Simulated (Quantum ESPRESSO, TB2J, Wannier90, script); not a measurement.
# FeO: a test of exchange couplings that could not be completed, part 2 of 2

Aim: exchange couplings of FeO from a Wannier model, and a test of them on the energies of other orders.

Quantum ESPRESSO, Wannier90 and TB2J; PBE, plane waves, collinear spins.

So far. Step 2 (Collinear state): The run ends ferromagnetic, in the typed pattern.

The database entry behind the starting cell differs from later determinations by our own check (inexact against later determinations), so it need not match the best structure at ambient conditions.

### 7. Couplings by TB2J

Command:

```console
> OMP_NUM_THREADS=1 wann2J.py --posfile POSCAR --efermi 14.7348 --kmesh 9 9 9 --elements Fe --prefix_up w_up --prefix_down w_dn --emin -22.0 --nz 60 --rcut 8 --np 1 --output_path TB2J_results > tb2j.out
```

Numbers of over 12 decimals in the logs are rounded to 6 here.

What it wrote:

```text
TB2J version 0.9.22
Copyright (C) 2018-2026  TB2J group.
This software is distributed with the 2-Clause BSD License, without any warranty. For more details, see the LICENSE file delivered with this software.
Reading atomic structure from file ./POSCAR.
Reading Wannier90 hamiltonian: spin up.
Reading Wannier90 hamiltonian: spin down.
Starting to calculate exchange.
Using CPU for calculation.
starting to prepare eigenvalues and eigenvectors for 729 k-points...
Finished preparing eigenvalues and eigenvectors.
starting to prepare eigenvalues and eigenvectors for 729 k-points...
Finished preparing eigenvalues and eigenvectors.
A gap is found at -21.347580, set emin to it.
Green's function Calculation started.
All calculation finished. The results are in TB2J_results directory.
```

The first shells as TB2J gives them (meV; mean, least and largest), not tested:

```
 pair  distance (Å)  pairs     mean    least  largest
Fe-Fe         3.048     12     4.00     4.00     4.01
Fe-Fe         4.311      6    -14.2    -14.2    -14.2
Fe-Fe         5.280     24   0.0231   0.0215   0.0241
Fe-Fe         6.096     12  -0.0204  -0.0235  -0.0173
Fe-Fe         6.816     24  -0.0889  -0.0909  -0.0869
```

### 8. Order ferro +

File order.in:

```
&control
  calculation = 'scf', prefix = 'w', outdir = './tmp', pseudo_dir = './pseudo'
/
&system
  ibrav = 0, nat = 2, ntyp = 2
  ecutwfc = 77
  occupations = 'smearing', smearing = 'fd', degauss = 0.003675
  nspin = 2
  starting_magnetization(1) = 0.375
/
&electrons
  conv_thr = 1e-07, mixing_beta = 0.25, mixing_mode = 'local-TF', electron_maxstep = 100
/
CELL_PARAMETERS angstrom
 0.00000000 2.15540000 2.15540000
 2.15540000 0.00000000 2.15540000
 2.15540000 2.15540000 0.00000000
ATOMIC_SPECIES
 Fe 1.0 Fe.upf
 O 1.0 O.upf
ATOMIC_POSITIONS crystal
 Fe 0.00000000 0.00000000 0.00000000
 O 0.50000000 0.50000000 0.50000000
K_POINTS automatic
 12 12 12 0 0 0
```

Command:

```console
> OMP_NUM_THREADS=1 mpirun -n 4 pw.x -nk 4 -in order.in > order.out
```

What it wrote:

```text
[excerpt: banner, timings and solver notes left out]
[banner, memory and clock lines left out]
     bravais-lattice index     =            0
     lattice parameter (alat)  =       5.7603  a.u.
     unit-cell volume          =     135.1482 (a.u.)^3
     number of atoms/cell      =            2
     number of atomic types    =            2
     number of electrons       =        22.00
[...]
xc contribution           =     -44.04084821 Ry
     ewald contribution        =    -190.02755602 Ry
     total magnetization       =     4.00 Bohr mag/cell
     absolute magnetization    =     4.02 Bohr mag/cell
     convergence has been achieved in   9 iterations
     XML data file, charge density, pseudopotentials, collected wavefunctions
                                        0.00s GPU  (    1038 calls)
                                        0.00s GPU  (    1038 calls)
[key lines of the parts left out:]
!    total energy              =    -283.72570631 Ry
the Fermi energy is    14.7191 ev
```

Wall time 14 s (4 MPI ranks); 57 s of CPU time.

The run ends ferromagnetic, with a largest moment of 3.47 μB and -0.001 eV an atom from the first run.

### 9. Order antiferro q=(0,1/2,1/2) +−

File order.in:

```
&control
  calculation = 'scf', prefix = 'w', outdir = './tmp', pseudo_dir = './pseudo'
/
&system
  ibrav = 0, nat = 4, ntyp = 3
  ecutwfc = 77
  occupations = 'smearing', smearing = 'fd', degauss = 0.003675
  nspin = 2
  starting_magnetization(1) = 0.375
  starting_magnetization(2) = -0.375
/
&electrons
  conv_thr = 1e-07, mixing_beta = 0.25, mixing_mode = 'local-TF', electron_maxstep = 100
/
CELL_PARAMETERS angstrom
 0.00000000 2.15540000 2.15540000
 4.31080000 0.00000000 4.31080000
 4.31080000 2.15540000 2.15540000
ATOMIC_SPECIES
 Fe1 1.0 Fe.upf
 Fe2 1.0 Fe.upf
 O 1.0 O.upf
ATOMIC_POSITIONS crystal
 Fe1 0.00000000 0.00000000 0.00000000
 Fe2 0.00000000 0.50000000 0.00000000
 O 0.50000000 0.00000000 0.50000000
 O 0.50000000 0.50000000 0.50000000
K_POINTS automatic
 12 12 12 0 0 0
```

What it wrote:

```text
[excerpt: banner, timings and solver notes left out]
[banner, memory and clock lines left out]
     bravais-lattice index     =            0
     lattice parameter (alat)  =       5.7603  a.u.
     unit-cell volume          =     270.2964 (a.u.)^3
     number of atoms/cell      =            4
     number of atomic types    =            3
     number of electrons       =        44.00
[...]
xc contribution           =     -88.07981438 Ry
     ewald contribution        =    -380.05511204 Ry
     total magnetization       =     0.00 Bohr mag/cell
     absolute magnetization    =     7.49 Bohr mag/cell
     convergence has been achieved in  13 iterations
     XML data file, charge density, pseudopotentials, collected wavefunctions
                                        0.00s GPU  (    4683 calls)
                                        0.00s GPU  (    4683 calls)
[key lines of the parts left out:]
!    total energy              =    -567.41547859 Ry
the Fermi energy is    14.8431 ev
```

It took 5.6 min on 4 MPI ranks; 22 min of CPU time.

The run ends antiferromagnetic, with a largest moment of 3.39 μB and 0.122 eV an atom from the first run.

### 10. Order antiferro q=(0,0,1/2) +−

This run holds the same structure in another cell (b 6.096 → 3.048 Å, c 5.280 → 6.096 Å, α 30.0 → 60.0°, β 54.7 → 60.0°).

Edit order.in of step 9 so:

```diff
@@ -16,4 +16,4 @@
  0.00000000 2.15540000 2.15540000
- 4.31080000 0.00000000 4.31080000
- 4.31080000 2.15540000 2.15540000
+ 2.15540000 0.00000000 2.15540000
+ 4.31080000 4.31080000 0.00000000
 ATOMIC_SPECIES
@@ -24,6 +24,6 @@
  Fe1 0.00000000 0.00000000 0.00000000
- Fe2 0.00000000 0.50000000 0.00000000
- O 0.50000000 0.00000000 0.50000000
- O 0.50000000 0.50000000 0.50000000
+ Fe2 0.00000000 0.00000000 0.50000000
+ O 0.50000000 0.50000000 0.25000000
+ O 0.50000000 0.50000000 0.75000000
 K_POINTS automatic
- 12 12 12 0 0 0
+ 12 12 6 0 0 0
```

What it wrote:

```text
[excerpt: banner, timings and solver notes left out]
[banner, memory and clock lines left out]
     bravais-lattice index     =            0
     lattice parameter (alat)  =       5.7603  a.u.
     unit-cell volume          =     270.2964 (a.u.)^3
     number of atoms/cell      =            4
     number of atomic types    =            3
     number of electrons       =        44.00
[...]
xc contribution           =     -88.05229218 Ry
     ewald contribution        =    -380.05511204 Ry
     total magnetization       =     0.00 Bohr mag/cell
     absolute magnetization    =     7.22 Bohr mag/cell
     convergence has been achieved in  13 iterations
     XML data file, charge density, pseudopotentials, collected wavefunctions
                                        0.00s GPU  (    2402 calls)
                                        0.00s GPU  (    2402 calls)
[key lines of the parts left out:]
!    total energy              =    -567.44384915 Ry
the Fermi energy is    14.7263 ev
```

It took 1.8 min on 4 MPI ranks.

The run ends antiferromagnetic, with a largest moment of 3.33 μB and 0.025 eV an atom from the first run.

### 11. Summary of results

| Property | Result |
| --- | --- |
| test of the couplings | not completed |

What this shows: The Wannier model misses the run's bands near the Fermi energy by more than the limits of 50 meV r.m.s. or 400 meV, so its couplings aren't tested.

[Logs and program files are shortened in this print: banners, set-up blocks, solver, clock and traceback lines can be left out without a mark of their own.]

[Logs are printed without paths, hosts, clocks, repeated set-up lines and the standing remarks that a program may print on its own settings, such as how far it seeks lower states.]

[Hosts, paths, dates, database ids (printed as entryN), source tags and the programs' standing remarks are cut or masked in the printed files.]

[Where a cell is said to come from a database of computed structures, the database is the Materials Project.]

[Lattice constants of own cells that a recipe calls measured were typed without a cited source.]

[This study's Quantum ESPRESSO runs used version 7.5.]
